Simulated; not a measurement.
# Charge state +1 of V_F in KPF6 (R-3)

Aim: the structure, spin and electronic states of V_F in KPF6 (R-3) with charge +1. The model is a cell of 64 host atoms with 1 F taken out.

Program: an electronic-structure code. Level of theory: plane-wave PAW DFT, PBEsol; relaxation and single points of a defect supercell at fixed charge in a uniform background. Results are calculated unless marked as measured.

### 1. The structure

The cell holds 63 atoms: 8 K, 8 P and 47 F. Its edges and angles: a = 9.665 Å, b = 9.665 Å, c = 9.665 Å, α = 98.2°, β = 98.2°, γ = 98.2°. It derives from KPF6 (space group R-3). Nearest the centre at fractional (0.624, 0.463, 0.613): P57 at 1.63 Å, F32 at 2.29 Å, F51 at 2.29 Å, F14 at 2.31 Å, F37 at 2.31 Å, K41 at 2.91 Å, K56 at 2.91 Å, F44 at 2.94 Å. The cell carries charge +1.

The host's dielectric constants go in as inputs: (1.88, 1.88, 1.92) for the electrons alone, (7.64, 7.64, 5.17) with the ions, from a response run on this crystal (DFPT, PBEsol) at that run's own cell.

The cell's shortest repeat is 9.7 Å.

### 2. Relaxation, PBEsol

Each atom starts 0.05 Å or so off its site in a random direction. Forces are taken at one point at (¼, ¼, ¼). The cell holds 1 electron fewer than the neutral one, with a uniform background that keeps it neutral on the whole.

Contents of qp1.relax/input.yaml:

```yaml
crystal:
  lattice:
    - [7.30588561, 4.21805502, 4.71739138]
    - [-7.30588561, 4.21805502, 4.71739138]
    - [0.0, -8.43611004, 4.71739138]
  atoms:
    - { symbol: K, position: [0.25, 0.25, 0.25] }
    - { symbol: P, position: [0.0, 0.0, 0.0] }
    - { symbol: F, position: [0.12449753, 0.46251539, 0.1134199] }
    - { symbol: F, position: [0.1134199, 0.12449753, 0.46251539] }
    - { symbol: F, position: [0.03748461, 0.3865801, 0.37550247] }
    - { symbol: F, position: [0.3865801, 0.37550247, 0.03748461] }
    - { symbol: F, position: [0.37550247, 0.03748461, 0.3865801] }
    - { symbol: F, position: [0.46251539, 0.1134199, 0.12449753] }
    - { symbol: K, position: [0.25, 0.25, 0.75] }
    - { symbol: P, position: [0.0, 0.0, 0.5] }
    - { symbol: F, position: [0.12449753, 0.46251539, 0.6134199] }
    - { symbol: F, position: [0.1134199, 0.12449753, 0.96251539] }
    - { symbol: F, position: [0.03748461, 0.3865801, 0.87550247] }
    - { symbol: F, position: [0.3865801, 0.37550247, 0.53748461] }
    - { symbol: F, position: [0.37550247, 0.03748461, 0.8865801] }
    - { symbol: F, position: [0.46251539, 0.1134199, 0.62449753] }
    - { symbol: K, position: [0.25, 0.75, 0.25] }
    - { symbol: P, position: [0.0, 0.5, 0.0] }
    - { symbol: F, position: [0.12449753, 0.96251539, 0.1134199] }
    - { symbol: F, position: [0.1134199, 0.62449753, 0.46251539] }
    - { symbol: F, position: [0.03748461, 0.8865801, 0.37550247] }
    - { symbol: F, position: [0.3865801, 0.87550247, 0.03748461] }
    - { symbol: F, position: [0.37550247, 0.53748461, 0.3865801] }
    - { symbol: F, position: [0.46251539, 0.6134199, 0.12449753] }
    - { symbol: K, position: [0.25, 0.75, 0.75] }
    - { symbol: P, position: [0.0, 0.5, 0.5] }
    - { symbol: F, position: [0.12449753, 0.96251539, 0.6134199] }
    - { symbol: F, position: [0.1134199, 0.62449753, 0.96251539] }
    - { symbol: F, position: [0.03748461, 0.8865801, 0.87550247] }
    - { symbol: F, position: [0.3865801, 0.87550247, 0.53748461] }
    - { symbol: F, position: [0.37550247, 0.53748461, 0.8865801] }
    - { symbol: F, position: [0.46251539, 0.6134199, 0.62449753] }
    - { symbol: K, position: [0.75, 0.25, 0.25] }
    - { symbol: P, position: [0.5, 0.0, 0.0] }
    - { symbol: F, position: [0.62449753, 0.46251539, 0.1134199] }
    - { symbol: F, position: [0.6134199, 0.12449753, 0.46251539] }
    - { symbol: F, position: [0.53748461, 0.3865801, 0.37550247] }
    - { symbol: F, position: [0.8865801, 0.37550247, 0.03748461] }
    - { symbol: F, position: [0.87550247, 0.03748461, 0.3865801] }
    - { symbol: F, position: [0.96251539, 0.1134199, 0.12449753] }
    - { symbol: K, position: [0.75, 0.25, 0.75] }
    - { symbol: P, position: [0.5, 0.0, 0.5] }
    - { symbol: F, position: [0.6134199, 0.12449753, 0.96251539] }
    - { symbol: F, position: [0.53748461, 0.3865801, 0.87550247] }
    - { symbol: F, position: [0.8865801, 0.37550247, 0.53748461] }
    - { symbol: F, position: [0.87550247, 0.03748461, 0.8865801] }
    - { symbol: F, position: [0.96251539, 0.1134199, 0.62449753] }
    - { symbol: K, position: [0.75, 0.75, 0.25] }
    - { symbol: P, position: [0.5, 0.5, 0.0] }
    - { symbol: F, position: [0.62449753, 0.96251539, 0.1134199] }
    - { symbol: F, position: [0.6134199, 0.62449753, 0.46251539] }
    - { symbol: F, position: [0.53748461, 0.8865801, 0.37550247] }
    - { symbol: F, position: [0.8865801, 0.87550247, 0.03748461] }
    - { symbol: F, position: [0.87550247, 0.53748461, 0.3865801] }
    - { symbol: F, position: [0.96251539, 0.6134199, 0.12449753] }
    - { symbol: K, position: [0.75, 0.75, 0.75] }
    - { symbol: P, position: [0.5, 0.5, 0.5] }
    - { symbol: F, position: [0.62449753, 0.96251539, 0.6134199] }
    - { symbol: F, position: [0.6134199, 0.62449753, 0.96251539] }
    - { symbol: F, position: [0.53748461, 0.8865801, 0.87550247] }
    - { symbol: F, position: [0.8865801, 0.87550247, 0.53748461] }
    - { symbol: F, position: [0.87550247, 0.53748461, 0.8865801] }
    - { symbol: F, position: [0.96251539, 0.6134199, 0.62449753] }
  host:
    repeats: [2, 2, 2]
    atoms:
      - { symbol: K, position: [0.5, 0.5, 0.5] }
      - { symbol: P, position: [0.0, 0.0, 0.0] }
      # ... 6 more atoms of the perfect host
total_charge: 1
basis:
  ecutwfc: 420
  xc_grid: 2
hamiltonian:
  xc: pbesol
kpoints:
  mp_grid: { grid: [1, 1, 1], shift: [0.25, 0.25, 0.25] }
scf:
  occupations: { method: fixed }
  max_iter: 60
output:
  forces: true
  charged_corrections:
    epsilon: [1.88, 1.88, 1.92]
    static_epsilon: [7.64, 7.64, 5.17]
    defect_position: [0.624498, 0.462515, 0.61342]
relax:
  f_tol: 0.02
  max_steps: 80
  random_displacement: { amplitude: 0.05, seed: 1710 }
checkpoint:
  write: "../qp1.relax.run"
  compress: false
  write_wavefunctions: true
  write_every: 100000
```

Started as:

```bash
dft run input.yaml --threads 4 --pin off --max-ram 7536MiB --backend cpu --events-out ev --progress --plain --runs-dir out
```

Numbers of over 12 decimals in the logs are rounded to 6 here.

The program printed:

```text
[... repeated set-up lines and file paths are left out, and long positions are rounded to six places ...]
Engine: dft, aarch64-unknown-linux-gnu
Pseudopotentials: kind: paw
Pseudopotential: K, paw, valence charge 9, recommended cutoff 420 eV (normal), K.paw
Pseudopotential: P, paw, valence charge 5, recommended cutoff 420 eV (normal), P.paw
Pseudopotential: F, paw, valence charge 7, recommended cutoff 420 eV (normal), F.paw
Functional definition: PBEsol
  exchange = pbesol_x
  correlation = pbesol_c
Crystal: 63 atoms, lattice volume = 872.245 Å³
Basis set: ecut = 420 eV, 17013 PW (Γ), exchange–correlation on 144×144×144 points (8 copies of the dense FFT grid, shifted against one another)
Bands: 283, of which v1, the nominal top of the filled ones, is band 220 counted from 1 (219 counted from 0)
Symmetry: 1 space group operations
k-points: 1
Non-local potential: K, projectors of the file, l = 0: 3, l = 1: 2, l = 2: 2
Non-local potential: P, projectors of the file, l = 0: 2, l = 1: 2, l = 2: 2
Non-local potential: F, projectors of the file, l = 0: 2, l = 1: 2, l = 2: 1
PAW form: soft (Blöchl's): semilocal exchange-correlation on the pseudo side does not see the compensation charge
PAW frozen core: K, regenerated for the run's functional, and the local potential with it (the file was generated under x = pbe(κ = 0.804, μ = 0.219515), c = pbe(β = 0.066725))
PAW frozen core: P, regenerated for the run's functional, and the local potential with it (the file was generated under x = pbe(κ = 0.804, μ = 0.219515), c = pbe(β = 0.066725))
PAW frozen core: F, regenerated for the run's functional, and the local potential with it (the file was generated under x = pbe(κ = 0.804, μ = 0.219515), c = pbe(β = 0.066725))
PAW one-centre angular grid: K, 110 points (default); XC on 64 Gauss nodes
PAW one-centre angular grid: P, 110 points (default); XC on 64 Gauss nodes
PAW one-centre angular grid: F, 110 points (default); XC on 64 Gauss nodes
Initial density: superposition of atomic densities (neutral atoms scaled as one to the charged cell's electrons: chi_scale 0, normalization atom), corrected by the library's trained network
Initial wavefunctions: pseudopotential atomic-orbital guess
Functional: x = pbesol(κ = 0.804, μ = 0.123457), c = pbesol(β = 0.046)
SCF iter   1: F=—  HF=-55717.298322 eV  |F-HF|=—  |Δ(HF+E_count)|=         —  Δρ=1.03e-2  dr2=1.58e0  ethr=1.77e-3  ⟨swp⟩=6.0  Hψ=1035  notcnv=0  defer=61
preconditioner: auto → Resta (q_TF=auto, 2.434 Å⁻¹)  ε∞=2.7  [insulator: Δε(μ)=3.400 eV  Ē_g=19.985 eV  n_scr=212 (ndim 8)  ℏωp=26.4 eV  f_vac=0.189  ε∞_Penn≈2.7]
SCF iter   2: F=—  HF=-55716.794294 eV  |F-HF|=—  |Δ(HF+E_count)|=   5.04e-1  Δρ=4.38e-3  dr2=4.60e-1  ethr=3.58e-4  ⟨swp⟩=3.0  Hψ=513  notcnv=0  defer=61
SCF iter   3: F=—  HF=-55716.602282 eV  |F-HF|=—  |Δ(HF+E_count)|=   1.92e-1  Δρ=3.23e-3  dr2=1.01e-1  ethr=1.05e-4  ⟨swp⟩=4.0  Hψ=505  notcnv=0  defer=61
SCF iter   4: F=—  HF=-55716.566765 eV  |F-HF|=—  |Δ(HF+E_count)|=   3.55e-2  Δρ=1.10e-3  dr2=1.42e-2  ethr=2.29e-5  ⟨swp⟩=4.0  Hψ=511  notcnv=0  defer=61
SCF iter   5: F=—  HF=-55716.564046 eV  |F-HF|=—  |Δ(HF+E_count)|=   2.72e-3  Δρ=6.69e-4  dr2=2.61e-3  ethr=3.23e-6  ⟨swp⟩=4.0  Hψ=478  notcnv=0  defer=61
SCF iter   6: F=—  HF=-55716.565602 eV  |F-HF|=—  |Δ(HF+E_count)|=   1.56e-3  Δρ=2.43e-4  dr2=3.46e-4  ethr=5.93e-7  ⟨swp⟩=3.0  Hψ=522  notcnv=0  defer=61
SCF iter   7: F=—  HF=-55716.565682 eV  |F-HF|=—  |Δ(HF+E_count)|=   7.96e-5  Δρ=7.95e-5  dr2=4.26e-5  ethr=7.86e-8  ⟨swp⟩=2.0  Hψ=449  notcnv=0  defer=61
SCF iter   8: F=-55716.565703 eV  HF=-55716.565698 eV  |F-HF|=5.07e-6  |Δ(HF+E_count)|=   1.59e-5  Δρ=2.79e-5  dr2=5.12e-6  ethr=2.27e-9  ⟨swp⟩=5.0  Hψ=990  notcnv=0
SCF 1 converged in 8 iterations: F = -55716.565703 eV  dr2 = 5.12e-6
  greatest PAW one-centre occupation: 0.986 electrons in one spin orbital (limit 2), on the K atom at site 8 (counted from 0), in its partial waves of l = 0
relax step   1: F+E_penalty+E_count = -55716.56570298 eV  Δ(F+E_penalty+E_count) = +0.000e0 eV  max|allowed force component| = 5.100e0 eV/Å  Δτ_max = 0.0000 Å  (8 SCF iters, dr2 threshold 1.00e-5 eV, accepted)
[... the SCF cycles and remarks between the steps are left out from here to the last step ...]
relax step   2: F+E_penalty+E_count = -55718.32863870 eV  Δ(F+E_penalty+E_count) = -1.763e0 eV  max|allowed force component| = 3.632e0 eV/Å  Δτ_max = 0.1950 Å  (7 SCF iters, dr2 threshold 1.00e-4 eV, accepted)
relax step   3: F+E_penalty+E_count = -55719.50191301 eV  Δ(F+E_penalty+E_count) = -1.173e0 eV  max|allowed force component| = 9.138e-1 eV/Å  Δτ_max = 0.1571 Å  (7 SCF iters, dr2 threshold 1.00e-4 eV, accepted)
relax step   4: F+E_penalty+E_count = -55719.57275831 eV  Δ(F+E_penalty+E_count) = -7.085e-2 eV  max|allowed force component| = 2.222e-1 eV/Å  Δτ_max = 0.2000 Å  (6 SCF iters, dr2 threshold 5.29e-5 eV, accepted)
relax step   5: F+E_penalty+E_count = -55719.60563826 eV  Δ(F+E_penalty+E_count) = -3.288e-2 eV  max|allowed force component| = 1.780e-1 eV/Å  Δτ_max = 0.1341 Å  (7 SCF iters, dr2 threshold 3.09e-6 eV, accepted)
relax step   6: F+E_penalty+E_count = -55719.60559424 eV  Δ(F+E_penalty+E_count) = +4.402e-5 eV  max|allowed force component| = 1.013e-1 eV/Å  Δτ_max = 0.2000 Å  (8 SCF iters, dr2 threshold 1.98e-6 eV, rejected (line search))
relax step   7: F+E_penalty+E_count = -55719.60563876 eV  Δ(F+E_penalty+E_count) = -4.964e-7 eV  max|allowed force component| = 1.782e-1 eV/Å  Δτ_max = 0.0000 Å  (9 SCF iters, accepted)
relax step   8: F+E_penalty+E_count = -55719.60536812 eV  Δ(F+E_penalty+E_count) = +2.706e-4 eV  max|allowed force component| = 1.018e-1 eV/Å  Δτ_max = 0.2000 Å  (7 SCF iters, dr2 threshold 2.04e-5 eV, rejected (line search))
relax step   9: F+E_penalty+E_count = -55719.62060785 eV  Δ(F+E_penalty+E_count) = -1.497e-2 eV  max|allowed force component| = 7.413e-2 eV/Å  Δτ_max = 0.1000 Å  (9 SCF iters, accepted)
relax step  10: F+E_penalty+E_count = -55719.63593714 eV  Δ(F+E_penalty+E_count) = -1.533e-2 eV  max|allowed force component| = 1.418e-1 eV/Å  Δτ_max = 0.0977 Å  (7 SCF iters, dr2 threshold 9.51e-7 eV, accepted)
relax step  11: F+E_penalty+E_count = -55719.65592671 eV  Δ(F+E_penalty+E_count) = -1.999e-2 eV  max|allowed force component| = 3.502e-1 eV/Å  Δτ_max = 0.1454 Å  (7 SCF iters, dr2 threshold 3.48e-6 eV, accepted)
relax step  12: F+E_penalty+E_count = -55719.72572602 eV  Δ(F+E_penalty+E_count) = -6.980e-2 eV  max|allowed force component| = 2.343e-1 eV/Å  Δτ_max = 0.2000 Å  (5 SCF iters, dr2 threshold 1.00e-4 eV, accepted)
relax step  13: F+E_penalty+E_count = -55719.74520635 eV  Δ(F+E_penalty+E_count) = -1.948e-2 eV  max|allowed force component| = 3.332e-2 eV/Å  Δτ_max = 0.1551 Å  (6 SCF iters, dr2 threshold 2.46e-5 eV, accepted)
relax step  14: F+E_penalty+E_count = -55719.74717956 eV  Δ(F+E_penalty+E_count) = -1.973e-3 eV  max|allowed force component| = 1.047e-2 eV/Å  Δτ_max = 0.0638 Å  (7 SCF iters, accepted)
relax step  15: F+E_penalty+E_count = -55719.74758577 eV  Δ(F+E_penalty+E_count) = -4.062e-4 eV  max|allowed force component| = 4.488e-2 eV/Å  Δτ_max = 0.1091 Å  (8 SCF iters, accepted)
relax step  16: F+E_penalty+E_count = -55719.74792349 eV  Δ(F+E_penalty+E_count) = -3.377e-4 eV  max|allowed force component| = 2.907e-2 eV/Å  Δτ_max = 0.0120 Å  (7 SCF iters, accepted)
SCF iter   1: F=—  HF=-55719.747883 eV  |F-HF|=—  |Δ(HF+E_count)|=         —  Δρ=1.06e-3  dr2=5.10e-3  ethr=9.70e-6  ⟨swp⟩=6.0  Hψ=587  notcnv=0  defer=61
SCF iter   2: F=—  HF=-55719.746538 eV  |F-HF|=—  |Δ(HF+E_count)|=   1.34e-3  Δρ=4.91e-4  dr2=8.43e-4  ethr=1.16e-6  ⟨swp⟩=2.0  Hψ=318  notcnv=0  defer=61
SCF iter   3: F=—  HF=-55719.746380 eV  |F-HF|=—  |Δ(HF+E_count)|=   1.58e-4  Δρ=1.06e-4  dr2=5.49e-5  ethr=1.92e-7  ⟨swp⟩=2.0  Hψ=387  notcnv=0  defer=61
SCF iter   4: F=—  HF=-55719.748178 eV  |F-HF|=—  |Δ(HF+E_count)|=   1.80e-3  Δρ=5.79e-5  dr2=1.76e-5  ethr=1.25e-8  ⟨swp⟩=3.0  Hψ=446  notcnv=0  defer=61
SCF iter   5: F=—  HF=-55719.748175 eV  |F-HF|=—  |Δ(HF+E_count)|=   3.65e-6  Δρ=1.36e-5  dr2=9.51e-7  ethr=4.01e-9  ⟨swp⟩=3.0  Hψ=479  notcnv=0  defer=61
SCF iter   6: F=—  HF=-55719.748175 eV  |F-HF|=—  |Δ(HF+E_count)|=   7.56e-7  Δρ=6.01e-6  dr2=1.87e-7  ethr=2.16e-10  ⟨swp⟩=3.0  Hψ=509  notcnv=0  defer=61
SCF iter   7: F=-55719.748175 eV  HF=-55719.748175 eV  |F-HF|=6.50e-9  |Δ(HF+E_count)|=   1.35e-8  Δρ=1.40e-6  dr2=1.14e-8  ethr=2.27e-11  ⟨swp⟩=5.0  Hψ=916  notcnv=0
SCF 17 converged in 7 iterations: F = -55719.748175 eV  dr2 = 1.14e-8
relax step  17: F+E_penalty+E_count = -55719.74817536 eV  Δ(F+E_penalty+E_count) = -2.519e-4 eV  max|allowed force component| = 3.396e-3 eV/Å  Δτ_max = 0.0154 Å  (7 SCF iters, accepted)
NSCF: frozen V_eff on 1 k-points
the band table was solved once a step of the walk had ended and its energy, with any forces and stress, was formed, with the checks that follow a solve (1308 applications of the Hamiltonian). They found nothing against the state; [...]
SCF converged after 7 iterations
Free energy (F): -55719.748175 eV
Harris-Foulkes:  -55719.748175 eV  (|F-HF|=6.50e-9)
Internal energy: -55719.748175 eV  (E = F + TS)
E sigma→0 (E₀):  -55719.748175 eV
Fermi energy:    0.481791 eV
--- Per-component energies (eV) ---
  E_band       = -3487.927845
  E_kinetic    = 12397.044790
  E_local      = -38113.594586  (includes V_loc(G=0)·N_el)
  E_nonlocal   = 3795.185194
  E_hartree    = 14202.173772
  E_xc         = -5263.066600
  E_vxc        = -6576.808621  (∫ρ·V_xc dr)
  E_paw        = -19630.653206  (= ΣΔE_a)
  E_vpaw       = -3394.199278  (= ΣTr[D̂ρ^β])
  E_aug_tail   = 0.096830  (compensation charges beyond the density's cutoff)
  E_ewald      = -23110.161023
  E_core_change = 3.226654  (= ΣΔE_core)
  E_smearing   = -0.000000  (= −TS)
  E_closure    = -0.000000  (closes the sum)
  E_deformation_potential = 10.754479  (in the stress; not in F)
  Σ components = -55719.748175   (vs F -55719.748175, Δ=0.00e0)
--- Forces (eV/Å), atoms counted from 1 ---
  atom   1  K     -0.00201005     0.00148425     0.00075773
  atom   2  P     -0.00092334    -0.00023139    -0.00001747
  [... 11 atoms left out ...]
  atom  14  F      0.00002594    -0.00059516     0.00117423
  [... 17 atoms left out ...]
  atom  32  F      0.00097518    -0.00171817     0.00323669
  [... 4 atoms left out ...]
  atom  37  F     -0.00038255     0.00006270    -0.00046053
  [... 3 atoms left out ...]
  atom  41  K     -0.00022309    -0.00060343    -0.00007874
  [... 2 atoms left out ...]
  atom  44  F     -0.00070812     0.00006100    -0.00045484
  atom  45  F      0.00002496    -0.00012894    -0.00071535
  [... 5 atoms left out ...]
  atom  51  F      0.00008151    -0.00025552    -0.00034651
  [... 4 atoms left out ...]
  atom  56  K      0.00121495    -0.00120216    -0.00073640
  atom  57  P     -0.00027817     0.00160087    -0.00194275
  [... 4 atoms left out ...]
  atom  62  F      0.00140754    -0.00033221     0.00040705
  [... 1 atom left out ...]
  max |Σ_I F_I| component: 1.04e-5 eV/Å
--- Charged-cell corrections in eV (Makov–Payne, q = +1.000 e, ε = [7.640, 7.640, 5.170]) ---
  F (periodic)     = -55719.748175  (uncorrected; the corrections below are reported, never added to it)
  E_corr1          = +0.318792  (monopole, q²α_M/2ε̄L, of the cell on which ε is isotropic)
  F Makov-Payne    = -55719.429384  (F + E_corr1; no measured alignment; for a localised charge, not one spread in a band: unchecked)
  no potential alignment in this run, which stands beside a crystal: run the host's input off dft write-host-input, and read the two finished runs by dft place-levels (neither reads a slab, a wire or a sheet, whose cell leaves a vacuum)
--- Band table (eV) ---
  k-point 0: bands = ["-25.2205", "-25.1641", "-25.1222", "-24.9504", [... 275 left out ...] "13.4954", "13.5290", "13.6029", "13.6061"]
--- Relaxed structure (17 steps of the walk, 15 accepted, 0 SCFs on fresh bases) ---
  F+E_penalty+E_count = -55719.74817536 eV   max|allowed force component| = 3.396e-3 eV/Å
  atoms:
    - { symbol: K, position: [0.231605, 0.231976, 0.235061] }
    - { symbol: P, position: [-0.004457, -0.001844, -0.002961] }
    [... 11 atoms left out ...]
    - { symbol: F, position: [0.381218, 0.372981, 0.489489] }
    [... 17 atoms left out ...]
    - { symbol: F, position: [0.534239, 0.535144, 0.642531] }
    [... 4 atoms left out ...]
    - { symbol: F, position: [0.573937, 0.402988, 0.389134] }
    [... 3 atoms left out ...]
    - { symbol: K, position: [0.757422, 0.238243, 0.760291] }
    [... 2 atoms left out ...]
    - { symbol: F, position: [0.537979, 0.386414, 0.875690] }
    - { symbol: F, position: [0.880930, 0.381185, 0.540535] }
    [... 5 atoms left out ...]
    - { symbol: F, position: [0.614877, 0.635216, 0.471387] }
    [... 4 atoms left out ...]
    - { symbol: K, position: [0.759089, 0.765051, 0.756072] }
    - { symbol: P, position: [0.497573, 0.503995, 0.478078] }
    [... 4 atoms left out ...]
    - { symbol: F, position: [0.872466, 0.533683, 0.887190] }
    [... 1 atom left out ...]
```

Wall time 3.1 min (4 threads of Arm Neoverse V1, shared host); peak memory 1.6 GiB; 12 min of CPU time.

Step by step:

| step | energy less that of the first step (eV) | largest force component (eV/Å) |
| --- | --- | --- |
| 1 | 0.0000 | 5.1000 |
| 2 | -1.7629 | 3.6318 |
| 3 | -2.9362 | 0.9138 |
| 4 | -3.0071 | 0.2222 |
| 5 | -3.0399 | 0.1780 |
| 6 | -3.0399 | 0.1013 |
| 7 | -3.0399 | 0.1782 |
| 8 | -3.0397 | 0.1018 |
| 9 | -3.0549 | 0.0741 |
| 10 | -3.0702 | 0.1418 |
| 11 | -3.0902 | 0.3502 |
| 12 | -3.1600 | 0.2343 |
| 13 | -3.1795 | 0.0333 |
| 14 | -3.1815 | 0.0105 |
| 15 | -3.1819 | 0.0449 |
| 16 | -3.1822 | 0.0291 |
| 17 | -3.1825 | 0.0034 |

Relaxation steps 6, 8 were tried and not accepted.

The atoms that moved most (Å, from the sites as typed, ahead of the random displacement, the mean shift of all atoms taken out):

| atom | dx | dy | dz | length |
| --- | --- | --- | --- | --- |
| F32 | 1.099 | -0.175 | 0.054 | 1.114 |
| F14 | -0.018 | 0.377 | -0.263 | 0.460 |
| F37 | 0.149 | 0.113 | 0.314 | 0.366 |
| F23 | -0.205 | 0.071 | 0.248 | 0.329 |
| K1 | 0.000 | -0.023 | -0.242 | 0.243 |
| P57 | -0.044 | 0.197 | -0.096 | 0.223 |
| K25 | -0.191 | -0.107 | 0.019 | 0.220 |
| K17 | -0.197 | 0.080 | -0.022 | 0.214 |

The largest force component ends at 0.0034 eV/Å, within the tolerance of 0.02 eV/Å. The energy fell by 3.18 eV, counted from the randomly displaced start.

Neighbours of the ideal centre at the end:

| atom | distance (Å) |
| --- | --- |
| F32 | 1.233 |
| P57 | 1.791 |
| F37 | 2.129 |
| F51 | 2.311 |
| F14 | 2.456 |
| F45 | 2.855 |
| F44 | 2.937 |
| K56 | 3.065 |
| K41 | 3.085 |

[end of part 1 of 2]

[Logs are printed without paths, hosts, clocks, repeated set-up lines and the standing remarks that a program may print on its own settings, such as how far it seeks lower states.]

[Hosts, paths, dates, database ids (printed as entryN), source tags and the programs' standing remarks are cut or masked in the printed files.]

[A defect's name tells the site on which it was built; relaxed atoms can leave that site.]

[For some hosts the program warned that the k-mesh of the response run may be too coarse for force constants and the static dielectric constant; such warnings are not shown here.]
